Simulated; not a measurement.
# SrO (Fm-3m): La_Sr, q = −1, part 2 of 2

Wanted: the geometry of La_Sr at charge −1 in SrO (Fm-3m), and the states that it brings. We take a cell of 54 host atoms with 1 Sr taken out and 1 La put in.

Plane-wave PAW DFT, r2SCAN; relaxation and single points of a defect supercell at fixed charge in a uniform background.

So far: The starting structure; Relaxing the atoms, r2SCAN.

## Step 3: Levels and charges at this geometry

Level of this step: plane-wave PAW DFT, r2SCAN; single point of a charged defect supercell on the structure relaxed with r2SCAN; PAW set soft_1.

Defect states can disperse in a cell of this size, so the energy is taken again at a 2×2×2 shifted mesh, on the relaxed structure. This run also reports how far each state near the gap is spread, and the spin density at the nuclei.

The sampling is now a 2×2×2 shifted mesh.

Contents of qm1_M2.point/input.yaml:

```yaml
crystal:
  checkpoint: "../qm1_M2.relax.run"
  host: checkpoint
total_charge: -1
basis:
  ecutwfc: 500
  xc_grid: 2
hamiltonian:
  xc: r2scan
  pseudopotentials: { kind: paw, paw: { folder: soft_1 } }
kpoints:
  mp_grid: { grid: [2, 2, 2], shift: [0.5, 0.5, 0.5] }
magnetization:
  spin_polarized: true
  initial_magnetization: 2
  spin_locking: { lock_magnetization: hard }
scf:
  occupations: { method: fermi_dirac, width: 0.01 }
  max_iter: 80
output:
  forces: true
  eigenvalues: true
  charged_corrections:
    epsilon: 3.86
    static_epsilon: 21.43
    defect_position: [0.5, 0.5, 0.5]
  eigenstates: { localisation: true }
  populations: true
  efg: {}
checkpoint:
  read: "../qm1_M2.relax.run"
  write: "../qm1_M2.point.run"
  compress: false
  write_wavefunctions: false
  write_every: 100000
```

The run is started by

```sh
dft run input.yaml --threads 8 --pin off --max-ram 15073MiB --backend cpu --events-out ev --progress --plain --runs-dir out
```

Numbers of over 12 decimals in the logs are rounded to 6 here.

The program printed:

```text
[...]
crystal.checkpoint: the structure is that of <dir>, a `relax` run, at its step 9: its result, under r2scan at a charge of -1 e; 54 atoms read, 0 with a starting moment; crystal.structure_sha256 for this input is
La: projections on atomic orbitals take those of the free atom [Kr 4d10] 4f0 5s2 5p6 5d1 6s2, of charge +0.00 (hamiltonian.pseudopotentials.projection_atoms); the dataset's partial waves leave at most 1.9e-5 of an orbital's norm unspanned inside its sphere
Sr, La: output.efg is read without spin–orbit coupling, which moves field gradients at and beside such atoms by some per cent and up to a factor of two; PAW files take it under magnetization.noncollinear and magnetization.spin_orbit
[...]
Crystal: 54 atoms, lattice volume = 927.516 Å³
Basis set: ecut = 500 eV, 23505 PW (Γ), exchange–correlation on 160×160×160 points (8 copies of the dense FFT grid, shifted against one another)
Bands: 272, of which v1, the nominal top of the filled ones, is band 217 counted from 1 (216 counted from 0)
Symmetry: 1 space group operations
[...]
k-points: 4 of 8 (time reversal used)
[...]
Stability of the state it starts from, as read at its close in the collinear treatment: not read, because the mixer in use, unlike msr1, does not test its closes by its own steps (another_mixer); its run was given moments
Starting moments: Σ|m| = 2 μB on 54 of 54 sites; this step starts from the density that it was given
[...]
SCF iter  13: F=-114128.403561 eV  HF=-114128.403561 eV  |F-HF|=1.32e-9  |Δ(HF+E_count)|=   2.27e-8  Δρ=7.10e-7 (↑7.10e-7 ↓6.85e-7)  dr2=1.67e-8  dr2_τ=1.66e-10  dr2_m=2.21e-10  M=2.000 μB ∫|m|=2.199 μB  ethr=1.20e-11  ⟨swp⟩=5.0  Hψ=6544  notcnv=0
SCF 1 converged in 13 iterations: F = -114128.403561 eV  dr2 = 1.67e-8
[...]
this state was not tested for a lower state beside it, because the mixer in use, unlike msr1, does not test its closes by its own steps (another_mixer; see scf.mixing.algorithm and scf.lower_state_search)
SCF converged after 13 iterations
Magnetization: 2.0000 μB (218.0000 up, 216.0000 down)
Absolute magnetization: 2.1914 μB (∫|ρ↑−ρ↓|, with the PAW one-centre terms)
[...]
Per-site moments (μB) at R_I (Å): [(0.011507, 1.063244), (0.000260369, 1.061495), (0.012583, 1.061522), [... 51 left out ...]
Free energy (F): -114128.403561 eV
[...]
Internal energy: -114128.398838 eV  (E = F + TS)
E sigma→0 (E₀):  -114128.401200 eV
Entropy (-TS):   -0.004723 eV (-0.087 meV/atom)
Fermi energy:    11.819963 (↑ 12.069830, ↓ 9.546302) eV
[...]
--- Forces (eV/Å), atoms counted from 1 ---
  atom   1  Sr     0.04809059     0.02593398     0.02494799
  atom   2  O      0.00016529     0.00034844     0.00094544
  [... 24 atoms left out ...]
  atom  27  La    -0.00108796     0.00069989    -0.00253144
  [... 2 atoms left out ...]
  atom  30  O     -0.00441690    -0.03423430    -0.01322324
  [... 2 atoms left out ...]
  atom  33  Sr     0.01504158    -0.06805432     0.01538099
  atom  34  O     -0.00736601    -0.01453560    -0.03575526
  [... 1 atom left out ...]
  atom  36  O     -0.01799303     0.00202289    -0.00061167
  [... 6 atoms left out ...]
  atom  43  Sr    -0.01571551    -0.06530440     0.01323898
  [... 1 atom left out ...]
  atom  45  Sr    -0.00705090     0.03518372     0.03455273
  atom  46  O      0.01687642    -0.00296693     0.00002287
  [... 1 atom left out ...]
  atom  48  O      0.00895576     0.01492837     0.03501506
  [... 3 atoms left out ...]
  atom  52  O      0.00436528     0.03511520     0.01353183
  [... 2 atoms left out ...]
  max |Σ_I F_I| component: 2.40e-3 eV/Å
--- PAW observables at the nuclei: V_zz in 10²¹ V/m², potentials from the cell's mean, atoms counted from 1 ---
  [... 52 lines on atoms farther from the defect left out ...]
  atom  27  La V_zz =    +0.973753   η = 0.3657   by run symmetry: allowed
            electrostatic potential = -9874.815108 V   contact ρ = 2432277.878096 e/Å³   contact ρ_s (e/Å³): all electrons -1.509232, valence -1.793024
  [... 4 lines on atoms farther from the defect left out ...]
  atom  30  O  V_zz =    +0.150638   η = 0.6487   by run symmetry: allowed
[...]
atom  33  Sr V_zz =    +0.716106   η = 0.3893   by run symmetry: allowed
[...]
atom  34  O  V_zz =    +0.154592   η = 0.6253   by run symmetry: allowed
[...]
atom  36  O  V_zz =    -0.246943   η = 0.1104   by run symmetry: allowed
[...]
atom  43  Sr V_zz =    +0.800176   η = 0.5289   by run symmetry: allowed
[...]
atom  45  Sr V_zz =    +0.624321   η = 0.5207   by run symmetry: allowed
[...]
atom  46  O  V_zz =    -0.246311   η = 0.1136   by run symmetry: allowed
[...]
atom  48  O  V_zz =    +0.151971   η = 0.6425   by run symmetry: allowed
[...]
atom  52  O  V_zz =    +0.149418   η = 0.6202   by run symmetry: allowed
[...]
--- Charged-cell corrections in eV (Makov–Payne, q = -1.000 e, ε = 3.860 of the electrons, 21.430 with the ions) ---
[...]
E_corr1          = +0.552417  (monopole, q²α_M/2εL)
  F Makov-Payne    = n/a  (the rows are of the electrons' constant alone; dft place-levels tells what screens the charge)
[...]
--- Band table (eV; the first three rows and the last of 8) ---
[...]
[... further k-points left out ...]
--- Löwdin populations: 54 sites ---
  site symbol       q [e]    m [muB]
     0     Sr      8.3331     0.0012
     1      O      7.3744    -0.0025
  [... 24 atoms left out ...]
    26     La     10.6397     0.4596
  [... 2 atoms left out ...]
    29      O      7.1951    -0.0023
  [... 2 atoms left out ...]
    32     Sr      8.3167     0.0031
    33      O      7.1949    -0.0023
  [... 1 atom left out ...]
    35      O      7.1859    -0.0045
  [... 6 atoms left out ...]
    42     Sr      8.3163     0.0028
  [... 1 atom left out ...]
    44     Sr      8.3174     0.0042
    45      O      7.1858    -0.0045
  [... 1 atom left out ...]
    47      O      7.1949    -0.0023
  [... 3 atoms left out ...]
    51      O      7.1950    -0.0023
  [... 2 atoms left out ...]
  spilling = 0.020479 (of n_electrons = 434.000000)
```

Run time: 3.4 min. Hardware: 8 threads of Arm Neoverse V1, shared host; peak memory 11 GiB; 26 min of CPU time.

Under r2SCAN at a 2×2×2 shifted mesh the largest force component on this structure is 0.09 eV/Å.

From eigenstates.tsv, first k-point; energies on the run's zero. The participation number counts the atoms that a state is spread over, of 54; bands count from 0.

```tsv
spin	band	energy (eV)	occupation	participation	largest share on	share
down	210	7.427	1.00	21.8	O10	0.08
down	211	7.432	1.00	21.7	O26	0.08
down	212	7.434	1.00	20.8	O22	0.08
down	213	7.454	1.00	15.6	O22	0.10
down	214	7.523	1.00	21.1	O42	0.07
down	215	7.524	1.00	20.8	O42	0.07
down	216	11.792	0.00	41.8	La27	0.08
down	217	11.818	0.00	42.1	La27	0.07
down	218	11.820	0.00	43.4	La27	0.07
down	219	12.266	0.00	36.8	La27	0.10
down	220	12.340	0.00	46.8	La27	0.04
up	213	7.453	1.00	15.4	O22	0.10
up	214	7.523	1.00	21.1	O42	0.07
up	215	7.525	1.00	20.8	O42	0.07
up	216	11.664	1.00	34.1	La27	0.10
up	217	11.674	1.00	36.7	La27	0.10
up	218	11.720	1.00	39.6	La27	0.08
up	219	12.159	0.00	32.8	La27	0.12
up	220	12.239	0.00	45.1	La27	0.05
up	221	12.260	0.00	45.9	La27	0.04
up	222	12.480	0.00	53.9	O34	0.02
up	223	12.735	0.00	34.6	La27	0.11
```

Valence electrons by atom (Löwdin), nearest atoms first, with the excess over far atoms of the same element, which can also hold differences between inequivalent host sites (the log counts sites from 0):

```tsv
atom	distance from the centre (Å)	electrons	excess
La27	0.01	10.640	-
O46	2.51	7.186	-0.189
O36	2.52	7.186	-0.189
O52	2.53	7.195	-0.180
O34	2.53	7.195	-0.180
O48	2.54	7.195	-0.180
O30	2.54	7.195	-0.180
Sr45	3.65	8.317	-0.015
```

The largest moments in the atoms' spheres: La27 0.09, Sr9 0.02, Sr45 0.02, Sr29 0.02, Sr25 0.02, Sr33 0.02 μB.

Contact couplings A = (2/3) μ0 ge μB gN μN ρs / (2S h), for each element's most abundant magnetic isotope:

```tsv
atom	isotope	distance from the centre (Å)	contact spin density (e/Å³)	A (MHz)
La27	139La	0.01	-1.51	-71.2
Sr9	87Sr	3.66	-0.185	2.7
Sr45	87Sr	3.65	-0.185	2.7
Sr31	87Sr	3.66	-0.146	2.1
Sr23	87Sr	3.68	-0.146	2.1
Sr25	87Sr	3.66	-0.144	2.1
Sr29	87Sr	3.66	-0.144	2.1
Sr33	87Sr	3.66	-0.144	2.1
Sr21	87Sr	3.67	-0.144	2.1
Sr11	87Sr	3.67	-0.141	2.0
```

From the caveats of place-levels on the r2SCAN run of this state at a 2×2×2 shifted mesh, each cut to its opening words:

- charge −1 (2 μB): it parts from the run at its places by a charge that spreads by about 2.7 Å along one vector (1.5 Å or more is wide), by its potential at epsilon 3.86, taken [...]
- charge −1 (2 μB): its alignment with the host at atomic sites is doubtful: the cell is too small to show whether the defect's potential has decayed: take a larger one
- charge −1 (2 μB): the host's ions (past the first shell or, of a walk that freed a part, those that it held) aren't shown at rest: they stand up to 0.018 Å off their sites, 0.22 [...]
- charge −1 (2 μB): its moments are held at its close (magnetization.spin_locking), by a field of 0.250 eV a Bohr magneton, and its energy and levels are of the state that this [...]
- charge −1 (2 μB): flagged: stability check not made

## Step 4: Outcome

```
charge                                                                 : −1
total moment                                                           : 2.00 μB, locked in the input
energy over the lowest state of this charge, uncorrected               : 0.30 eV
energy gained in the first finished relaxation of this state as set up : 0.47 eV, from the randomly displaced start
largest displacement from the ideal sites                              : 0.07 Å
neighbours of La27                                                     : O 2.51, O 2.51, O 2.54, O 2.54, O 2.54, O 2.54 Å
move of La27 off its site                                              : 0.00 Å
states at the filling edge                                             : filled in part
```

**Reading.** At charge −1 the cell relaxes by 0.47 eV from its start (a figure that depends in part on that start) in its first finished relaxation; after the last one (r2SCAN) atoms stand up to 0.07 Å from the ideal sites. place-levels (r2SCAN) holds charge −1 at 0 μB (lowest) and 2 μB (0.31 eV over the lowest), and puts (0/−1) at 3.89 eV (with band filling) above the valence top, with a gap of 3.80 eV. Another run of this charge, with another spin or start, lies 0.30 eV lower under r2SCAN at a 2×2×2 shifted mesh, so this is not the ground state. The energy fell by 0.468 eV from the randomly displaced start; against the sites as typed, O46 ends farthest off, by 0.07 Å, once the mean shift is taken out. Under r2SCAN at a 2×2×2 shifted mesh, some levels at the filling edge are filled in part, under a smearing of 0.01 eV. Under r2SCAN the spin or a carrier reads as spread out; as far as it is, those hyperfine couplings shrink as the cell grows and aren't those of a centre alone. What this leaves open: r2SCAN makes the gap too small and tends to spread out bound carriers; spin–orbit coupling, which can matter with heavy atoms, is left out.

[Logs are printed without paths, hosts, clocks, repeated set-up lines and the standing remarks that a program may print on its own settings, such as how far it seeks lower states.]

[Hosts, paths, dates, database ids (printed as entryN), source tags and the programs' standing remarks are cut or masked in the printed files.]

[A defect's name tells the site on which it was built; relaxed atoms can leave that site.]

[For some hosts the program warned that the k-mesh of the response run may be too coarse for force constants and the static dielectric constant; such warnings are not shown here.]
